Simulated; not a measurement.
# H_F (0) in a 54-atom cell of NaF (Fm-3m)

Aim: the structure, spin and electronic states of H_F in NaF (Fm-3m) with charge 0. The model is a cell of 54 host atoms with 1 F taken out and 1 H put in.

Method: plane-wave PAW DFT, PBEsol, HSE06 and PBE0 form with 0.526 exact exchange; relaxation and single points of a defect supercell.

### Step 1. Starting point

The cell holds 54 atoms: 27 Na, 26 F and 1 H. Its edges and angles: a = 9.816 Å, b = 9.816 Å, c = 9.816 Å, α = 60.0°, β = 60.0°, γ = 60.0°. It derives from NaF (space group Fm-3m). Nearest the centre at fractional (0.500, 0.500, 0.500): H28 at 0.00 Å, Na51 at 2.31 Å, Na47 at 2.31 Å, Na45 at 2.31 Å, Na35 at 2.31 Å, Na33 at 2.31 Å, Na29 at 2.31 Å, F44 at 3.27 Å.

As a file:

```xyz
54
Lattice="0.0000 6.9412 6.9412 6.9412 0.0000 6.9412 6.9412 6.9412 0.0000" Properties=species:S:1:pos:R:3 pbc="T T T"
Na    0.0000    0.0000    0.0000
F     2.3138    2.3138    2.3138
Na    2.3137    2.3137    0.0000
F     4.6275    4.6275    2.3138
Na    4.6275    4.6275    0.0000
F     6.9412    6.9412    2.3138
Na    2.3137    0.0000    2.3137
F     4.6275    2.3138    4.6275
Na    4.6274    2.3137    2.3137
F     6.9412    4.6275    4.6275
Na    6.9412    4.6275    2.3137
F     9.2550    6.9412    4.6275
Na    4.6275    0.0000    4.6275
F     6.9412    2.3138    6.9412
Na    6.9412    2.3137    4.6275
F     9.2550    4.6275    6.9412
Na    9.2550    4.6275    4.6275
F    11.5687    6.9412    6.9412
Na    0.0000    2.3137    2.3137
F     2.3138    4.6275    4.6275
Na    2.3137    4.6274    2.3137
F     4.6275    6.9412    4.6275
Na    4.6275    6.9412    2.3137
F     6.9412    9.2550    4.6275
Na    2.3137    2.3137    4.6274
F     4.6275    4.6275    6.9412
Na    4.6274    4.6274    4.6274
H     6.9412    6.9412    6.9412
Na    6.9412    6.9412    4.6274
F     9.2550    9.2550    6.9412
Na    4.6275    2.3137    6.9412
F     6.9412    4.6275    9.2550
Na    6.9412    4.6274    6.9412
F     9.2550    6.9412    9.2550
Na    9.2550    6.9412    6.9412
F    11.5687    9.2550    9.2550
Na    0.0000    4.6275    4.6275
F     2.3138    6.9412    6.9412
Na    2.3137    6.9412    4.6275
F     4.6275    9.2550    6.9412
Na    4.6275    9.2550    4.6275
F     6.9412   11.5687    6.9412
Na    2.3137    4.6275    6.9412
F     4.6275    6.9412    9.2550
Na    4.6274    6.9412    6.9412
F     6.9412    9.2550    9.2550
Na    6.9412    9.2550    6.9412
F     9.2550   11.5687    9.2550
Na    4.6275    4.6275    9.2550
F     6.9412    6.9412   11.5687
Na    6.9412    6.9412    9.2550
F     9.2550    9.2550   11.5687
Na    9.2550    9.2550    9.2550
F    11.5687   11.5687   11.5687
```

The host's dielectric constants go in as inputs: 1.90 for the electrons alone, 5.29 with the ions, computed on the host (DFPT, PBEsol).

The cell's shortest repeat is 9.8 Å.

### Step 2. Relaxing the atoms, PBEsol

Random displacements of about 0.05 Å break the site symmetry at the start, so that the relaxation can reach a distorted minimum if there is one. Forces are taken at one point at (¼, ¼, ¼).

File q0.relax/input.yaml:

```yaml
crystal:
  lattice:
    - [0.0, 2.31374787, 2.31374787]
    - [2.31374787, 0.0, 2.31374787]
    - [2.31374787, 2.31374787, 0.0]
  atoms:
    - { symbol: Na, position: [0.0, 0.0, 0.0] }
    - { symbol: F, position: [0.5, 0.5, 0.5] }
  supercell: [3, 3, 3]
  defects: [{ substitution: { at: 27, symbol: H } }]
basis:
  ecutwfc: 420
  xc_grid: 2
hamiltonian:
  xc: pbesol
kpoints:
  mp_grid: { grid: [1, 1, 1], shift: [0.25, 0.25, 0.25] }
scf:
  occupations: { method: fixed }
  max_iter: 100
output:
  forces: true
  charged_corrections:
    epsilon: 1.9
    static_epsilon: 5.29
    defect_position: [0.5, 0.5, 0.5]
relax:
  f_tol: 0.02
  max_steps: 60
  random_displacement: { amplitude: 0.05, seed: 7058 }
checkpoint:
  write: "../q0.relax.run"
  compress: false
  write_wavefunctions: true
  write_every: 100000
```

Command:

```console
dft run input.yaml --threads 32 --pin off --max-ram 84787MiB --backend cuda --events-out ev --progress --plain --runs-dir out --max-vram 78GiB
```

Numbers of over 12 decimals in the logs are rounded to 6 here.

Output:

```text
[... repeated set-up lines and file paths are left out, and long positions are rounded to six places ...]
Engine: dft, aarch64-unknown-linux-gnu
Pseudopotentials: kind: paw
Pseudopotential: Na, paw, valence charge 9, recommended cutoff 420 eV (normal), Na.paw
Pseudopotential: F, paw, valence charge 7, recommended cutoff 420 eV (normal), F.paw
Pseudopotential: H, paw, valence charge 1, recommended cutoff 420 eV (normal), H.paw
Functional definition: PBEsol
  exchange = pbesol_x
  correlation = pbesol_c
device memory: the entry about to start is reckoned to put 3.2 GiB on a device that reports 132.5 GiB free (of which the cap on the GPU budget leaves the run 78.0 GiB)
GPU FFT provider: cuFFT
GPU libraries: cuBLAS 13.8.1, cuFFT 12.4.0, cuSOLVER 12.3.2
GPU matrix products: emulated (plane waves: as basis.precision tells), large ones in fixed point in workspaces of 1.00 GiB
Crystal: 54 atoms, lattice volume = 668.870 Å³
Basis set: ecut = 420 eV, 13107 PW (Γ), exchange–correlation on 144×144×144 points (8 copies of the dense FFT grid, shifted against one another)
Bands: 267, of which v1, the nominal top of the filled ones, is band 213 counted from 1 (212 counted from 0)
Symmetry: 1 space group operations
k-points: 1
Non-local potential: Na, projectors of the file, l = 0: 3, l = 1: 2, l = 2: 1
Non-local potential: F, projectors of the file, l = 0: 2, l = 1: 2, l = 2: 1
Non-local potential: H, projectors of the file, l = 0: 2, l = 1: 1
PAW form: soft (Blöchl's): semilocal exchange-correlation on the pseudo side does not see the compensation charge
PAW frozen core: Na, regenerated for the run's functional, and the local potential with it (the file was generated under x = pbe(κ = 0.804, μ = 0.219515), c = pbe(β = 0.066725))
PAW frozen core: F, regenerated for the run's functional, and the local potential with it (the file was generated under x = pbe(κ = 0.804, μ = 0.219515), c = pbe(β = 0.066725))
PAW one-centre angular grid: Na, 110 points (default); XC on 64 Gauss nodes
PAW one-centre angular grid: F, 110 points (default); XC on 64 Gauss nodes
PAW one-centre angular grid: H, 110 points (default); XC on 64 Gauss nodes
Initial density: superposition of atomic densities (neutral atoms: chi_scale 0, normalization atom), corrected by the library's trained network
Initial wavefunctions: pseudopotential atomic-orbital guess
GPU buffer pool allocated for 373248 grid points (all kernels)
GPU transforms: local potential and band sums: pruned to the plane-wave sphere, on 72×72×72
Functional: x = pbesol(κ = 0.804, μ = 0.123457), c = pbesol(β = 0.046)
SCF iter   1: F=—  HF=-60743.746394 eV  |Δ(HF+E_count)|=         —  Δρ=1.20e-2  dr2=5.90e-1  Hψ=774
preconditioner: auto → Resta (q_TF=auto, 2.531 Å⁻¹)  ε∞=2.4  [insulator: Δε(μ)=4.605 eV  Ē_g=23.187 eV  n_scr=168 (ndim 8)  ℏωp=27.7 eV  f_vac=0.110  ε∞_Penn≈2.4]
SCF iter   2: F=—  HF=-60743.549788 eV  |Δ(HF+E_count)|=   1.97e-1  Δρ=2.84e-3  dr2=2.30e-2  Hψ=365
SCF iter   3: F=—  HF=-60743.545238 eV  |Δ(HF+E_count)|=   4.55e-3  Δρ=6.54e-4  dr2=2.15e-3  Hψ=387
SCF iter   4: F=—  HF=-60743.546017 eV  |Δ(HF+E_count)|=   7.79e-4  Δρ=1.53e-4  dr2=1.56e-4  Hψ=432
SCF iter   5: F=—  HF=-60743.546087 eV  |Δ(HF+E_count)|=   7.02e-5  Δρ=5.79e-5  dr2=1.41e-5  Hψ=296
SCF iter   6: F=-60743.546088 eV  HF=-60743.546088 eV  |Δ(HF+E_count)|=   1.02e-6  Δρ=2.35e-5  dr2=2.39e-6  Hψ=696
SCF 1 converged in 6 iterations: F = -60743.546088 eV  dr2 = 2.39e-6
  greatest PAW one-centre occupation: 0.999 electrons in one spin orbital (limit 2), on the Na atom at site 6 (counted from 0), in its partial waves of l = 0
relax step   1: F+E_penalty+E_count = -60743.54608776 eV  Δ(F+E_penalty+E_count) = +0.000e0 eV  max|allowed force component| = 3.437e-1 eV/Å  Δτ_max = 0.0000 Å  (6 SCF iters, dr2 threshold 1.00e-5 eV, accepted)
[... the SCF cycles and remarks between the steps are left out from here to the last step ...]
relax step   2: F+E_penalty+E_count = -60743.70472272 eV  Δ(F+E_penalty+E_count) = -1.586e-1 eV  max|allowed force component| = 1.882e-1 eV/Å  Δτ_max = 0.0868 Å  (6 SCF iters, dr2 threshold 7.38e-6 eV, accepted)
relax step   3: F+E_penalty+E_count = -60743.81554398 eV  Δ(F+E_penalty+E_count) = -1.108e-1 eV  max|allowed force component| = 7.267e-3 eV/Å  Δτ_max = 0.0548 Å  (7 SCF iters, dr2 threshold 2.21e-6 eV, accepted)
iter 1 solved again at ethr=1.13e-10 eV; its pass at ethr=3.10e-3 eV (dr2=4.81e-7 eV) is discarded
SCF iter   1: F=—  HF=-60743.815357 eV  |Δ(HF+E_count)|=         —  Δρ=1.13e-5  dr2=5.24e-7  Hψ=665
SCF iter   2: F=—  HF=-60743.815544 eV  |Δ(HF+E_count)|=   1.87e-4  Δρ=8.30e-6  dr2=2.75e-7  Hψ=430
SCF iter   3: F=-60743.815544 eV  HF=-60743.815544 eV  |Δ(HF+E_count)|=   4.10e-8  Δρ=3.49e-6  dr2=6.00e-8  Hψ=779
SCF 4 converged in 3 iterations: F = -60743.815544 eV  dr2 = 6.00e-8
relax step   4: F+E_penalty+E_count = -60743.81554406 eV  Δ(F+E_penalty+E_count) = -8.229e-8 eV  max|allowed force component| = 7.260e-3 eV/Å  Δτ_max = 0.0000 Å  (3 SCF iters, accepted)
NSCF: frozen V_eff on 1 k-points
the search or the solves at the SCF's close seem to have found levels that the self-consistency loop had missed (the run counts 2). By its estimate they hold under 1e-12 electrons; where the run keeps them, the occupations were computed again with them
SCF converged after 3 iterations
Free energy (F): -60743.815544 eV
Harris-Foulkes:  -60743.815544 eV  (|F-HF|=3.09e-8)
Internal energy: -60743.815544 eV  (E = F + TS)
E sigma→0 (E₀):  -60743.815544 eV
Fermi energy:    2.876346 eV
--- Per-component energies (eV) ---
  E_band       = -6276.423068
  E_kinetic    = 8675.614166
  E_local      = -45562.837510  (includes V_loc(G=0)·N_el)
  E_nonlocal   = 5053.162661
  E_hartree    = 16170.770720
  E_xc         = -3118.211635
  E_vxc        = -4025.743625  (∫ρ·V_xc dr)
  E_paw        = -11876.390943  (= ΣΔE_a)
  E_vpaw       = -2758.212111  (= ΣTr[D̂ρ^β])
  E_aug_tail   = 0.050181  (compensation charges beyond the density's cutoff)
  E_ewald      = -30088.553425
  E_core_change = 2.580240  (= ΣΔE_core)
  E_smearing   = -0.000000  (= −TS)
  E_closure    = -0.000000  (closes the sum)
  Σ components = -60743.815544   (vs F -60743.815544, Δ=0.00e0)
--- Forces (eV/Å), atoms counted from 1 ---
  atom   1  Na     0.00263988    -0.00106279     0.00233681
  atom   2  F      0.00018172     0.00184281    -0.00263127
  [... 4 atoms left out ...]
  [... 48 more lines of this table ...]
  max |Σ_I F_I| component: 4.72e-5 eV/Å
--- Band table (eV) ---
  k-point 0: bands = ["-45.8702", "-45.8666", "-45.8657", "-45.8642", "-45.8635", "-45.8623", "-45.8510", "-45.8471", "-45.8458", [... rest cut ...]
--- Relaxed structure (4 steps of the walk, 4 accepted, 0 SCFs on fresh bases) ---
  F+E_penalty+E_count = -60743.81554406 eV   max|allowed force component| = 7.260e-3 eV/Å
  atoms:
    - { symbol: Na, position: [-0.000591, 0.000789, 5.014388780404404e-5] }
    - { symbol: F, position: [0.165924, 0.167676, 0.166559] }
    [... 4 atoms left out ...]
  [... 48 more lines of this table ...]
```

Wall time 2.8 s (1 × NVIDIA GB200 with 32 threads of Arm Neoverse V2, shared host); peak memory 1.3 GiB; 7.7 s of CPU time.

The steps of the relaxation:

```
step  energy less that of the first step (eV)  largest force component (eV/Å)
   1                                   0.0000                          0.3437
   2                                  -0.1586                          0.1882
   3                                  -0.2695                          0.0073
   4                                  -0.2695                          0.0073
```

The atoms that moved most (Å, from the sites as typed, ahead of the random displacement, the mean shift of all atoms taken out):

| atom | dx | dy | dz | length |
| --- | --- | --- | --- | --- |
| Na51 | 0.000 | 0.001 | 0.023 | 0.023 |
| Na33 | 0.000 | -0.022 | -0.001 | 0.022 |
| Na47 | -0.001 | 0.022 | 0.001 | 0.022 |
| Na29 | 0.001 | 0.000 | -0.022 | 0.022 |
| Na35 | 0.021 | 0.000 | 0.000 | 0.021 |
| Na45 | -0.021 | -0.001 | 0.000 | 0.021 |
| F44 | -0.005 | 0.000 | 0.004 | 0.006 |
| F26 | -0.005 | -0.003 | 0.000 | 0.006 |

The largest force component ends at 0.0073 eV/Å, within the tolerance of 0.02 eV/Å. The energy fell by 0.27 eV, counted from the randomly displaced start.

Neighbours of H28 at the end:

| atom | distance (Å) |
| --- | --- |
| Na47 | 2.333 |
| Na45 | 2.334 |
| Na51 | 2.335 |
| Na35 | 2.336 |
| Na29 | 2.337 |
| Na33 | 2.339 |
| F40 | 3.274 |
| F46 | 3.274 |
| F30 | 3.275 |
| F24 | 3.276 |
| F34 | 3.276 |
| F32 | 3.277 |
| F44 | 3.277 |
| F22 | 3.278 |
| F12 | 3.279 |
| F10 | 3.279 |

### Step 3. Geometry, HSE06

A change of functional changes the forces, most of all where a carrier localises, so the structure is relaxed again under HSE06.

The sampling is now the zone centre alone.

File q0.hrelax/input.yaml:

```yaml
crystal:
  checkpoint: "../q0.relax.run"
  host: checkpoint
basis:
  ecutwfc: 420
  xc_grid: 2
hamiltonian:
  xc: hse06
kpoints:
  mp_grid: { grid: [1, 1, 1] }
scf:
  occupations: { method: fixed }
  max_iter: 100
output:
  forces: true
  charged_corrections:
    epsilon: 1.9
    static_epsilon: 5.29
    defect_position: [0.5, 0.5, 0.5]
relax:
  f_tol: 0.03
  max_steps: 40
  escape_saddle: false
checkpoint:
  read: "../q0.relax.run"
  write: "../q0.hrelax.run"
  compress: false
  write_wavefunctions: true
  write_every: 100000
```

Output:

```text
[...]
Warning: checkpoint.read: hamiltonian.xc differs: saved pbesol, current hse06; the SCF iterates under this deck's functional from the saved state
crystal.checkpoint: the structure is that of <dir>, a `relax` run, at its step 4: its result, under pbesol at a charge of 0 e; 54 atoms read, 0 with a starting moment; this deck's functional is hse06; crystal.structure_sha256 for this input is
exact exchange: scf.exx.singularity resolves to wigner_seitz, which cuts the screened interaction at the faces of the exchange supercell's Wigner-Seitz cell, so that each pair interacts once, at the shortest of its separations (the periodic images that this [...]
[...]
davidson cushion auto → on  (no smearing: the cushion is to keep the highest requested band from converging to the state above it; pin scf.eigensolver.cushion to override)
[...]
GPU FFT provider: cuFFT
GPU libraries: cuBLAS 13.8.1, cuFFT 12.4.0, cuSOLVER 12.3.2
[...]
Crystal: 54 atoms, lattice volume = 668.870 Å³
Basis set: ecut = 420 eV, 13107 PW (Γ), exchange–correlation on 144×144×144 points (8 copies of the dense FFT grid, shifted against one another)
Bands: 267, of which v1, the nominal top of the filled ones, is band 213 counted from 1 (212 counted from 0)
Symmetry: 1 space group operations
[...]
k-points: 1
[...]
GPU buffer pool allocated for 373248 grid points (all kernels)
[...]
SCF iter   7: F=-61235.524001 eV  HF=-61235.524001 eV  |Δ(HF+E_count)|=   4.71e-7  Δρ=3.37e-6  dr2=2.72e-8  Hψ=772
SCF 1 converged in 7 iterations: F = -61235.524001 eV  dr2 = 2.72e-8
[...]
Exchange kernel: α = 0.2500, screened, ω = 0.2079 Å⁻¹, Wigner–Seitz truncation, v(0) = 847.1960 eV·Å³, q-mesh 1×1×1, nearest image of the exchange supercell L = 9.82 Å, pair-density grid 40×40×40, without the augmentation charges, whose exchange is taken in [...]
Frozen-core exchange: fock
[...]
SCF iter   7: F=-61236.125507 eV  HF=-61236.125510 eV  |Δ(HF+E_count)|=   1.73e-4  Δρ=3.00e-5  dr2=1.49e-5  Hψ=851
SCF 2 stopped early in 7 iterations: F = -61236.125507 eV  dr2 = 1.49e-5
  Residual-converged pass: ⟨swp⟩=3.0  Hψ=651  notcnv=0  max |occ|·‖R‖ = 6.0e-6 eV (tolerance 6.7e-6 eV)  dr2=1.49e-5  dr2_onsite=2.68e-7  max |Δocc| = 0.0e0
hybrid outer 1: dexx = +8.951e-2 eV, tail = 1.59e-4 eV
SCF iter   1: F=—  HF=-61236.125418 eV  |Δ(HF+E_count)|=         —  Δρ=8.38e-5  dr2=3.11e-5  Hψ=667
[...]
SCF iter   4: F=-61236.125409 eV  HF=-61236.125409 eV  |Δ(HF+E_count)|=   5.76e-8  Δρ=1.95e-6  dr2=1.54e-8  Hψ=831
SCF 3 converged in 4 iterations: F = -61236.125409 eV  dr2 = 1.54e-8
[...]
hybrid outer 2: dexx = +1.672e-6 eV, tail = 6.54e-8 eV, Δε = 2.47e-3 eV (about 5.46e-5 eV left of the loop's levels), ΔF = 4.11e-4 eV/Å (tail 1.32e-4)
relax step   1: F+E_penalty+E_count = -61236.12540902 eV  Δ(F+E_penalty+E_count) = +0.000e0 eV  max|allowed force component| = 9.320e-3 eV/Å  Δτ_max = 0.0000 Å  (18 SCF iters, accepted)
hybrid SCF converged: 2 outer / 11 inner (+7 warm-up), last move |dexx| = 1.67e-6 eV, tail = 6.54e-8 eV
Stability not checked: this state was not tested for a lower state beside it, because the functional holds exact exchange (a hybrid, or Hartree-Fock), whose exchange loop this test does not read (fock_operator; see scf.lower_state_search)
Free energy (F): -61236.125409 eV
[...]
Internal energy: -61236.125409 eV  (E = F + TS)
E sigma→0 (E₀):  -61236.125409 eV
Fermi energy:    1.975608 eV
[...]
--- Forces (eV/Å), atoms counted from 1 ---
  atom   1  Na     0.00264667    -0.00110983     0.00238141
  atom   2  F      0.00019803     0.00196029    -0.00277273
  [... 4 atoms left out ...]
  [... 48 more lines of this table ...]
  max |Σ_I F_I| component: 1.10e-3 eV/Å
--- Band table (eV) ---
[...]
guard bands above this table: 25 of the run's 267 bands. The solve was not asked for them (output.publish_guard_bands: true or output.eigenvalues: true publishes all)
--- Relaxed structure (1 steps of the walk, 1 accepted, 0 SCFs on fresh bases) ---
  F+E_penalty+E_count = -61236.12540902 eV   max|allowed force component| = 9.320e-3 eV/Å
  atoms:
    - { symbol: Na, position: [-0.000591, 0.000789, 5.014388780404404e-5] }
    - { symbol: F, position: [0.165924, 0.167676, 0.166559] }
    [... 4 atoms left out ...]
  [... 48 more lines of this table ...]
```

Elapsed: 3.7 s, on 1 × NVIDIA GB200 with 32 threads; peak memory 1.4 GiB; 9.7 s of CPU time.

Hardly anything moved in the relaxation; the energy changed by under 0.2 meV an atom.

The largest force component ends at 0.0093 eV/Å, within the tolerance of 0.03 eV/Å.

### Step 4. Levels and charges at this geometry

Exact exchange opens the gap and lessens the self-interaction that spreads bound carriers; this run is a single point that starts from the saved hybrid relaxation. This run also reports how far each state near the gap is spread.

File q0.hyb/input.yaml:

```yaml
crystal:
  checkpoint: "../q0.hrelax.run"
  host: checkpoint
basis:
  ecutwfc: 420
  xc_grid: 2
hamiltonian:
  xc: hse06
kpoints:
  mp_grid: { grid: [1, 1, 1] }
scf:
  occupations: { method: fixed }
  max_iter: 100
output:
  forces: true
  charged_corrections:
    epsilon: 1.9
    static_epsilon: 5.29
    defect_position: [0.5, 0.5, 0.5]
  eigenvalues: true
  eigenstates: { localisation: true }
checkpoint:
  read: "../q0.hrelax.run"
  write: "../q0.hyb.run"
  compress: false
  write_wavefunctions: false
  write_every: 100000
```

Output:

```text
[...]
GPU FFT provider: cuFFT
GPU libraries: cuBLAS 13.8.1, cuFFT 12.4.0, cuSOLVER 12.3.2
[...]
Crystal: 54 atoms, lattice volume = 668.870 Å³
Basis set: ecut = 420 eV, 13107 PW (Γ), exchange–correlation on 144×144×144 points (8 copies of the dense FFT grid, shifted against one another)
Bands: 267, of which v1, the nominal top of the filled ones, is band 213 counted from 1 (212 counted from 0)
Symmetry: 1 space group operations
[...]
k-points: 1
[...]
Stability of the state it starts from, as read at its close in the unpolarized treatment: not read, because the functional holds exact exchange (a hybrid, or Hartree-Fock), whose exchange loop this test does not read (fock_operator)
[...]
GPU buffer pool allocated for 373248 grid points (all kernels)
[...]
Frozen-core exchange: fock
[...]
SCF iter   2: F=-61236.125409 eV  HF=-61236.125409 eV  |Δ(HF+E_count)|=   6.43e-9  Δρ=9.15e-7  dr2=3.51e-9 sched 3.88e-12)  Hψ=727
SCF 1 converged in 2 iterations: F = -61236.125409 eV  dr2 = 3.51e-9
[...]
hybrid outer 1: dexx = +1.689e-9 eV, tail = 8.02e-9 eV
[...]
SCF 2 converged in 2 iterations: F = -61236.125409 eV  dr2 = 9.00e-10
[...]
Free energy (F): -61236.125409 eV
[...]
Internal energy: -61236.125409 eV  (E = F + TS)
E sigma→0 (E₀):  -61236.125409 eV
Fermi energy:    1.975587 eV
[...]
--- Forces (eV/Å), atoms counted from 1 ---
  atom   1  Na     0.00264768    -0.00110879     0.00237745
  atom   2  F      0.00019812     0.00196172    -0.00277308
  [... 4 atoms left out ...]
  [... 48 more lines of this table ...]
  max |Σ_I F_I| component: 1.08e-3 eV/Å
--- Band table (eV) ---
[...]
```

The job ended after 3.6 s (1 × NVIDIA GB200 with 32 threads; peak memory 1.5 GiB; 9.9 s of CPU time).

Under HSE06 at the zone centre alone the largest force component on this structure is 0.01 eV/Å.

States next to the filling edge at the first k-point, on the run's own zero (eigenstates.tsv). The participation number counts the atoms that a state is spread over, of 54; bands count from 0.

| spin | band | energy (eV) | occupation | participation | largest share on | share |
| --- | --- | --- | --- | --- | --- | --- |
| both | 207 | -0.918 | 2.00 | 17.3 | F52 | 0.08 |
| both | 208 | -0.918 | 2.00 | 17.4 | F44 | 0.09 |
| both | 209 | -0.741 | 2.00 | 26.7 | F48 | 0.05 |
| both | 210 | -0.741 | 2.00 | 26.7 | F36 | 0.05 |
| both | 211 | -0.741 | 2.00 | 26.6 | F2 | 0.05 |
| both | 212 | 1.976 | 2.00 | 1.7 | H28 | 0.76 |
| both | 213 | 8.015 | 0.00 | 52.3 | Na1 | 0.02 |
| both | 214 | 10.261 | 0.00 | 21.1 | H28 | 0.11 |
| both | 215 | 10.263 | 0.00 | 22.9 | H28 | 0.11 |
| both | 216 | 10.263 | 0.00 | 23.0 | H28 | 0.11 |
| both | 217 | 10.760 | 0.00 | 33.0 | F20 | 0.07 |

Under HSE06 at the zone centre alone, the highest filled state is spread over 2 of 54 atoms, and the lowest empty one, 6.04 eV above it, is spread over 52 of 54 atoms.

(Continued in part 2 of 2.)

[Logs are printed without paths, hosts, clocks, repeated set-up lines and the standing remarks that a program may print on its own settings, such as how far it seeks lower states.]

[Hosts, paths, dates, database ids (printed as entryN), source tags and the programs' standing remarks are cut or masked in the printed files.]

[A defect's name tells the site on which it was built; relaxed atoms can leave that site.]

[For some hosts the program warned that the k-mesh of the response run may be too coarse for force constants and the static dielectric constant; such warnings are not shown here.]
